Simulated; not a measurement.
# YS (Fm-3m): phonons and vibrational spectra, part 2 of 2

Wanted: phonon frequencies of YS (Fm-3m) and what follows from them.

DFT PBEsol, scalar-relativistic, plane waves, PAW.

So far. Step 3 (Tight relaxation): The forces vanish by symmetry and the pressure is 0.000 GPa, within the tolerances set. The cell now holds 20.34 Å³/atom. The relaxed cell has a = 5.459 Å (conventional setting).

### 4. Zone-centre response

The zone centre comes first: it holds the modes that light can see, as far as symmetry allows. No field response is asked, since the mesh shows no gap.

The input, input.yaml:

```yaml
crystal:
  lattice:
    - [0.0, 2.7295232277, 2.7295232277]
    - [2.7295232277, 0.0, 2.7295232277]
    - [2.7295232277, 2.7295232277, 0.0]
  atoms:
    - { symbol: "Y", position: [0.5, 0.5, 0.5] }
    - { symbol: S, position: [0.0, 0.0, 0.0] }
kpoints:
  mp_grid: { grid: [16, 16, 16] }
hamiltonian:
  xc: pbesol
scf:
  occupations: { method: methfessel_paxton, width: 0.2 }
output:
  eigenvalues: true
phonons:
  method: dfpt
```

On the command line:

```
dft run input.yaml --threads 4 --pin off --max-ram 7168MiB --backend cpu --events-out ev --progress --plain --runs-dir out
```

Numbers of over 12 decimals in the logs are rounded to 6 here.

Log:

```text
[...]
Crystal: 2 atoms, lattice volume = 40.672 Å³
Basis set: ecut = 420 eV, 821 PW (Γ), exchange–correlation on 54×54×54 points (8 copies of the dense FFT grid, shifted against one another)
Bands: 13, of which v1, the nominal top of the filled ones, is band 9 counted from 1 (8 counted from 0)
Symmetry: 48 space group operations
k-points: 349 of 4096 (irreducible under 8 space group operations, time reversal used)
[...]
SCF iter   1: F=—  HF=-4684.264020 eV  |F-HF|=—  |Δ(HF+E_count)|=         —  Δρ=3.58e-3  dr2=7.73e-3  ethr=1.77e-3  ⟨swp⟩=6.1  Hψ=56147  notcnv=0
automatic band count: the SCF goes on with 17 bands, as 13 were too few: they end inside the smearing window of the response
[...]
SCF iter   2: F=—  HF=-4684.261306 eV  |F-HF|=—  |Δ(HF+E_count)|=   2.71e-3  S|Δr|=    0.00e0  Δρ=2.22e-3  dr2=2.94e-3  ethr=4.55e-5  ⟨swp⟩=1.2  Hψ=8934  notcnv=0
[...]
SCF iter   8: F=-4684.260539 eV  HF=-4684.260539 eV  |F-HF|=1.82e-12  |Δ(HF+E_count)|=  6.90e-10  S|Δr|=    0.00e0  Δρ=9.94e-8  dr2=2.58e-12  ethr=1.00e-12  ⟨swp⟩=8.1  Hψ=32731  notcnv=0
SCF 1 converged in 8 iterations: F = -4684.260539 eV  dr2 = 2.58e-12
[...]
DFPT response loops at Γ: preconditioner auto → Kerker (q_TF=auto, 2.359 Å⁻¹) (partly filled bands, converged f_vac=0.000); β = 1.00, the filter's whole step (`scf.mixing.beta` (0.50) is not read by the response loops under this deck's `scf.mixing.preconditioner`; to damp them name `kerker` or `kerker_dos`, under which they read `scf.mixing.beta`, and type it under 1.00, their step now; both keys bind the ground state too); Broyden in place of MSR1
SCF converged after 8 iterations
[...]
Free energy (F): -4684.260539 eV
[...]
Internal energy: -4684.261166 eV  (E = F + TS)
E sigma→0 (E₀):  -4684.260696 eV
Entropy (-TS):   0.000626 eV (0.313 meV/atom)
Fermi energy:    12.527542 eV
[...]
--- Band table (eV; the first three rows and the last of 349) ---
  k-point 0: bands = [... 5 lower, 9.1443, 9.1443, 9.1443, 12.3142, 12.3142, 12.3142, 13.1724, 13.1724, ... 4 higher]
  k-point 1: bands = [... 5 lower, 8.8996, 9.0169, 9.0169, 12.3730, 12.3993, 12.3993, 13.3658, 13.3658, ... 4 higher]
  k-point 2: bands = [... 5 lower, 8.3132, 8.7050, 8.7050, 12.4830, 12.6293, 12.6293, 13.8969, 13.8969, ... 4 higher]
  k-point 348: bands = [... 5 lower, 7.0379, 7.3058, 7.3058, 13.3780, 13.3780, 15.3688, 16.0377, 16.4703, ... 4 higher]
--- Phonons (Γ-DFPT): 2 representative perturbations + reference, on 349 of 4096 k-points (Σ response iterations 6) ---
  k mesh reduced under 8 symmetry operations, with k and −k counted as one. Each operation leaves every solved perturbation unchanged. A smaller set is not used because it would not reduce the number of displacements times k-points to solve
  ASR residual: 3.274e-5 → 0.000e0 eV/Å²; symmetrization residual: 2.655e-6 eV/Å²
  ASR residual per site (eV/Å²): 3.27e-5 1.38e-5
  Γ frequencies (cm⁻¹): 0.00 0.00 0.00 299.31 299.31 299.31
  non-analytic LO–TO correction: not included (Born effective charges unavailable; polar crystals: no LO–TO splitting at Γ)
```

Elapsed: 11 s, on 4 threads of Arm Neoverse V2, shared host; peak memory 0.82 GiB.

Numbers from this step:

- sum-rule residual before enforcement: 3.27e-5 eV/Å²
- point group: m-3m
- highest optical mode at the zone centre (no LO-TO term): 299.3 cm⁻¹
- lowest optical zone-centre mode: 299.3 cm⁻¹

Patterns of degenerate modes are one choice out of their space. Modes at Γ, with each element's share of the kinetic energy:

```
mode  frequency (cm⁻¹)  symmetry  Y %  S %
   1               0.0  acoustic   73   27
   2               0.0  acoustic   73   27
   3               0.0  acoustic   73   27
   4             299.3       T1u   27   73
   5             299.3       T1u   27   73
   6             299.3       T1u   27   73
```

Displacements in mode 4 (299.3 cm⁻¹), the largest set to 1:
```
Y1   0.00  0.00 -0.36
S2   0.00  0.00  1.00
```

Before it was imposed, the acoustic sum rule was missed by 3.3e-5 eV/Å². Small misses are needed for a sound result but don't prove that mesh and cutoff are converged. The lowest optical mode is real, 299 cm⁻¹.

### 5. The dispersion

Stability and thermal properties need the whole zone. Linear response on a 4×4×4 q mesh gives force constants as far as a supercell of that size would.

input.yaml: that of step 4 with these lines changed.

```diff
@@ -18 +18,8 @@
   method: dfpt
+  qmesh: [4, 4, 4]
+  temperatures: { t_max: 1000, t_step: 50 }
+  qpath:
+    path:
+      - [[0.0, 0.0, 0.0], [0.5, 0.0, 0.5], [0.625, 0.25, 0.625]]
+      - [[0.375, 0.375, 0.75], [0.0, 0.0, 0.0], [0.5, 0.5, 0.5], [0.5, 0.25, 0.75], [0.5, 0.0, 0.5]]
+    npoints: 10
```

Log:

```text
[...]
Crystal: 2 atoms, lattice volume = 40.672 Å³
Basis set: ecut = 420 eV, 821 PW (Γ), exchange–correlation on 54×54×54 points (8 copies of the dense FFT grid, shifted against one another)
Bands: 13, of which v1, the nominal top of the filled ones, is band 9 counted from 1 (8 counted from 0)
Symmetry: 48 space group operations
k-points: 145 of 4096
[...]
SCF iter   1: F=—  HF=-4684.264003 eV  |F-HF|=—  |Δ(HF+E_count)|=         —  Δρ=3.62e-3  dr2=7.93e-3  ethr=1.77e-3  ⟨swp⟩=6.1  Hψ=23341  notcnv=0
[...]
SCF iter   8: F=-4684.260539 eV  HF=-4684.260539 eV  |F-HF|=3.64e-12  |Δ(HF+E_count)|=  5.91e-10  S|Δr|=    0.00e0  Δρ=8.21e-8  dr2=1.61e-12  ethr=1.00e-12  ⟨swp⟩=7.9  Hψ=13503  notcnv=0
SCF 1 converged in 8 iterations: F = -4684.260539 eV  dr2 = 1.61e-12
[...]
phonons: the bands overlap, so this run is a metal and interpolates without the dipole-dipole term. If the crystal is really an insulator or semiconductor, its LO-TO splitting is missing
NSCF: frozen V_eff on 145 k-points
[...]
DFPT response loops at q = (0, 0, 0) (fractional): preconditioner auto → Kerker (q_TF=auto, 2.359 Å⁻¹) (partly filled bands, converged f_vac=0.000); β = 1.00, the filter's whole step (`scf.mixing.beta` (0.50) is not read by the response loops under this deck's `scf.mixing.preconditioner`; to damp them name `kerker` or `kerker_dos`, under which they read `scf.mixing.beta`, and type it under 1.00, their step now; both keys bind the ground state too); Broyden in place of MSR1
[...]
SCF converged after 8 iterations
[...]
Free energy (F): -4684.260539 eV
[...]
Internal energy: -4684.261166 eV  (E = F + TS)
E sigma→0 (E₀):  -4684.260696 eV
Entropy (-TS):   0.000626 eV (0.313 meV/atom)
Fermi energy:    12.527542 eV
[...]
--- Band table (eV; the first three rows and the last of 145) ---
  k-point 0: bands = [... 5 lower, 9.1443, 9.1443, 9.1443, 12.3142, 12.3142, 12.3142, 13.1724, 13.1724, ... 4 higher]
  k-point 1: bands = [... 5 lower, 8.8996, 9.0169, 9.0169, 12.3730, 12.3993, 12.3993, 13.3658, 13.3658, ... 4 higher]
  k-point 2: bands = [... 5 lower, 8.3132, 8.7050, 8.7050, 12.4830, 12.6293, 12.6293, 13.8969, 13.8969, ... 4 higher]
  k-point 144: bands = [... 5 lower, 7.0379, 7.3058, 7.3058, 13.3780, 13.3780, 15.3688, 16.0377, 16.4703, ... 4 higher]
--- Phonons (Γ-DFPT): 2 representative perturbations + reference (Σ response iterations 6) ---
  ASR residual: 4.341e-5 → 0.000e0 eV/Å²; symmetrization residual: 2.645e-6 eV/Å²
  ASR residual per site (eV/Å²): 5.44e-6 4.34e-5
  Γ frequencies (cm⁻¹): 0.00 0.00 0.00 299.31 299.31 299.31
--- Phonons (arbitrary-q DFPT): 8 irreducible q on the 4×4×4 mesh ---
  q = [0.0000, 0.0000, 0.0000] (star 1, of the zone-centre solve; hermiticity 6.81e-7, symmetrization 2.63e-14): -0.00 -0.00 -0.00 299.31 299.31 299.31
  q = [0.0000, 0.0000, 0.2500] (star 8, 2 solved perturbations on 2176 of 4096 k-point pairs; hermiticity 8.34e-7, symmetrization 5.08e-14): 98.19 98.19 121.34 293.92 294.93 294.93
[...]
q = [0.0000, 0.2500, 0.2500] (star 6, 4 solved perturbations in 3616 linear systems a pass and spin channel, the states on 1160 of 4096 k-point pairs; hermiticity 4.04e-7, symmetrization 1.38e-14): 70.41 70.41 136.78 290.60 293.21 293.21
[...]
sum rule: each row above includes the acoustic sum rule's correction from the zone centre's row sums; it moved no ω² by more than (0.61 cm⁻¹)²
  mesh force constants: q→R imaginary residual 5.22e-18; ASR residual 4.341e-5 → 0.000e0 eV/Å²; symmetrization residual 7.105e-15 eV/Å²
  interpolated dispersion: 62 rows × 6 modes
  density of states and harmonic sums: on the 20×20×20 q-mesh, interpolated from the force constants of a 4×4×4 supercell (no non-analytic term)
  largest difference from the sums on the solved wave vectors: F 1.16e-2 eV, S 1.56e-5 and C_V 4.01e-6 eV/K
  zero-point energy: 0.074873 eV/cell   skipped modes (ω ≤ 0): 3   left out of the sums: 6.25e-5 of the cell's modes: C_V's classical limit lies that fraction below 3 k_B per atom; for a crystal, a wire or a layer, F and S can be off by more, and a phonons.interpolated_qmesh denser along its periods is the remedy for the sampling
```

It took 5.5 min on 4 threads; peak memory 4.5 GiB; 22 min of CPU time.

Numbers from this step:

```yaml
sum_rule_residual_before_enforcement: 4.34e-5 eV/Å²
lowest_frequency_on_the_path: 0 cm⁻¹
highest_frequency_on_the_path_or_at_a_solved_wavevector: 299.4 cm⁻¹
mean_frequency: 201.3 cm⁻¹
debye_temperature_second_moment: 410 K
logarithmic_mean_frequency: 178.3 cm⁻¹
lowest_mode_on_the_q_mesh_acoustic_modes_at_gamma_apart: 70.41 cm⁻¹
zero_point_energy_per_atom: 37.44 meV
heat_capacity_at_300_k: 22.80 J/(mol atoms K)
vibrational_entropy_at_300_k: 29.97 J/(mol atoms K)
edges_of_the_widest_gap_between_branches_on_path_and_mesh: 143, 278 cm⁻¹
```

Frequencies (cm⁻¹) solved at each irreducible wavevector; negative means imaginary. Frequencies by wavevector, by row:

```
q in reciprocal lattice units  star  mode 1  mode 2  mode 3  mode 4  mode 5  mode 6
                        0 0 0     1       0       0       0   299.3   299.3   299.3
                     0 0 0.25     8    98.2    98.2   121.3   293.9   294.9   294.9
                     0 0 -0.5     4    93.6     143     143     278     278   297.6
                  0 0.25 0.25     6    70.4    70.4   136.8   290.6   293.2   293.2
                  0 0.25 -0.5    24     104   120.6   122.1   290.2   290.3   295.6
                 0 0.25 -0.25    12      92   129.3   136.9   283.7   289.1   292.4
                  0 -0.5 -0.5     3    97.5    97.5   106.3   293.1   293.1   298.5
              0.25 -0.5 -0.25     6   105.5   105.5   123.9   285.1   292.7   292.7
```

Interpolated from a 4×4×4 q mesh. The phonon branches at the labelled points (cm⁻¹):

```
    point  branch 1  branch 2  branch 3  branch 4  branch 5  branch 6
        Γ         0         0         0       299       299       299
  halfway        70        70       137       291       293       293
        X        98        98       106       293       293       298
  halfway       101       105       109       293       293       297
        U        93       120       123       291       293       293
jump to K        93       120       123       291       293       293
  halfway        82       121       133       289       292       292
        Γ         0         0         0       299       299       299
  halfway        98        98       121       294       295       295
        L        94       143       143       278       278       298
  halfway       104       118       137       285       288       296
        W       106       106       124       285       293       293
  halfway        99       111       112       290       294       296
        X        98        98       106       293       293       298
```

The phonon branches as a text plot (rows in cm⁻¹):

```
    293 |********************************************************
    281 |                   ****              **************
    268 |
    256 |
    243 |
    231 |
    218 |
    206 |
    193 |
    181 |
    168 |
    156 |
    143 |                    **                 ******
    131 |    ****          *******           ***    * ****
    119 |   *    *      ***     *           ***      ***  ****
    106 |         *******        ***       *   *     *******  ***
     94 |        ****** ********          * *   *****       **  *
     81 |  *    *               * ***      *
     69 |      *                 *
     56 |    **                   ***    **
     44 | * *                        *   *
     31 |  *                        **  *
     19 | *                          *  *
      6 |*                            **
         Γ           X  U|K            Γ         L        W     X
```

Tetrahedra on a 20×20×20 mesh, mean over bins of 5 cm-1. Interpolated from a 4×4×4 q mesh. Phonon density of states against wavenumber; read off at these points:

```
wavenumber (cm⁻¹)  phonon density of states (1/cm⁻¹/cell)
                2                                       0
               12                                  7.0e-5
               22                                  4.5e-4
               32                                  9.7e-4
               42                                 0.00177
               52                                 0.00283
               62                                 0.00427
               72                                 0.00627
               88                                  0.0119
               98                                  0.0566
              102                                  0.0780
              108                                  0.0543
              118                                  0.0464
              128                                  0.0628
              138                                  0.0361
              148                                       0
              158                                       0
              168                                       0
              178                                       0
              188                                       0
              198                                       0
              208                                       0
              218                                       0
              232                                       0
              242                                       0
              252                                       0
              262                                       0
              272                                       0
              282                                  0.0478
              292                                   0.301
              302                                       0
```

The partial phonon density of states has structure finer than the step of the table below, so its rows give means over 10 cm⁻¹, whole bins alone (the curve runs from -10 to 318 cm⁻¹). Peaks (cm⁻¹: height): S 293.7: 0.227; Y 101.6: 0.0596, 126.3: 0.0613, 293.7: 0.0362.

Phonopy on the run's constants, 17x17x17 mesh, Gaussian sigma 2.3 cm-1. Interpolated from a 4×4×4 q mesh. Table of partial phonon density of states by wavenumber; means over each step; values in 1/cm⁻¹/cell:

```
wavenumber (cm⁻¹)        S        Y
                0   1.6e-5   4.4e-5
               10   3.0e-6   1.0e-5
               20   1.2e-4   3.4e-4
               30   1.7e-4   4.7e-4
               40   4.6e-4  0.00132
               50   6.2e-4  0.00184
               60   9.7e-4  0.00300
               70  0.00138  0.00439
               80  0.00194  0.00658
               90  0.00429   0.0168
              100   0.0103   0.0518
              110  0.00816   0.0474
              120  0.00461   0.0471
              130  0.00212   0.0582
              140   3.8e-4   0.0247
              150   2.0e-6   3.7e-4
              160        0        0
              170        0        0
              180        0        0
              190        0        0
              200        0        0
              210        0        0
              220        0        0
              230        0        0
              240        0        0
              250        0        0
              260        0        0
              270   1.5e-4   1.0e-6
              280   0.0321  0.00150
              290    0.172   0.0243
              300   0.0601  0.00972
              310   8.3e-5   2.2e-5
```

Second derivatives of the energy by pair, one row for each kind of neighbour of each atom listed. Each entry sums the pair over the periodic images of the supercell that the q mesh stands for, and in a polar crystal it holds the long-range dipole part too. Force constants by pair, by row:

```
atom  neighbour  distance (Å)  third of the trace (eV/Å²)  along the pair's line (eV/Å²)
  Y1     itself             0                       7.087                              –
  Y1          S          2.73                      -1.177                         -3.245
  Y1          Y          3.86                       0.026                          0.158
  Y1          S         4.728                      -0.063                        -0.1441
  Y1          Y         5.459                      0.2143                          0.649
  Y1          S         6.103                     -0.0236                        -0.0768
  Y1          Y         6.686                     -0.0197                        -0.0829
  S2     itself             0                       8.957                              –
  S2          Y          2.73                      -1.177                         -3.245
  S2          S          3.86                     -0.0339                        -0.1501
  S2          Y         4.728                      -0.063                        -0.1441
  S2          S         5.459                     -0.1094                        -0.4104
  S2          Y         6.103                     -0.0236                        -0.0768
  S2          S         6.686                    -3.00e-4                         0.0022
```

Harmonic thermodynamic functions per atom, from the density of states. Interpolated from a 4×4×4 q mesh. Thermodynamic functions, by row:

```
T (K)  F_vib (meV/atom)  S (J/mol-atom/K)  C_V (J/mol-atom/K)
    0             37.44                 0                   0
   50              37.1             2.519                5.92
  100             34.11             9.122                13.5
  200             18.14             21.13               20.57
  300             -8.57             29.97                22.8
  400            -43.24             36.66               23.69
  500             -84.1                42               24.13
  600              -130             46.42               24.37
  700            -180.1             50.19               24.52
  800            -233.9             53.48               24.62
  900            -290.8             56.38               24.68
 1000            -350.6             58.98               24.73
```

Harmonic mean-square displacement, third of the trace. Interpolated from a 4×4×4 q mesh. Mean square displacements, by row:

```
T (K)  Y1 U_eq (Å²)  S2 U_eq (Å²)
    0       0.00163       0.00225
  100       0.00264       0.00289
  300       0.00678       0.00602
  600       0.01333       0.01142
```

Symmetry leaves 8 wavevectors to solve. The lowest mode among them, the acoustic zeros apart, lies at q = (0, 0.25, 0.25) and is real, 70.4 cm⁻¹.

### 6. Summary of results

| Quantity | Value |
| --- | --- |
| space group after relaxation (within 0.01 Å) | Fm-3m |
| volume per atom | 20.3 Å³ |
| electronic character | no gap on this mesh |
| highest optical mode at the zone centre (no LO-TO term) | 299 cm⁻¹ |
| lowest optical zone-centre mode | 299 cm⁻¹ |
| lowest mode on the q mesh (acoustic modes at Γ apart) | 70.4 cm⁻¹ |
| highest frequency on the path or at a solved wavevector | 299 cm⁻¹ |
| zero-point energy per atom | 37.4 meV |
| heat capacity at 300 K | 22.8 J/(mol atoms K) |
| vibrational entropy at 300 K | 30.0 J/(mol atoms K) |
| Debye temperature (second moment) | 410 K |
| imaginary modes on the 4×4×4 q mesh | none |

The structure is a minimum as far as tested: no mode is imaginary at the 8 irreducible wavevectors of the 4×4×4 mesh, and the softest away from the acoustic zeros lies at 70 cm⁻¹. The optical modes at Γ form one degenerate level at 299 cm⁻¹. The highest mode in this list at Γ, 299.3 cm⁻¹, is mostly motion of S (73 % of the kinetic energy). On the path and the mesh, the widest gap between branches runs from 143 to 278 cm⁻¹. With no gap, or one that is small against the smearing, the frequencies hang on the k mesh and the smearing, most of all near Kohn anomalies. The phonon runs are without spin polarisation, although the cell has an odd electron count. These are harmonic frequencies at zero temperature: anharmonic shifts, linewidths and thermal expansion are left out.

[Logs are printed without paths, hosts, clocks, repeated set-up lines and the standing remarks that a program may print on its own settings, such as how far it seeks lower states.]

[Hosts, paths, dates, database ids (printed as entryN), source tags and the programs' standing remarks are cut or masked in the printed files.]
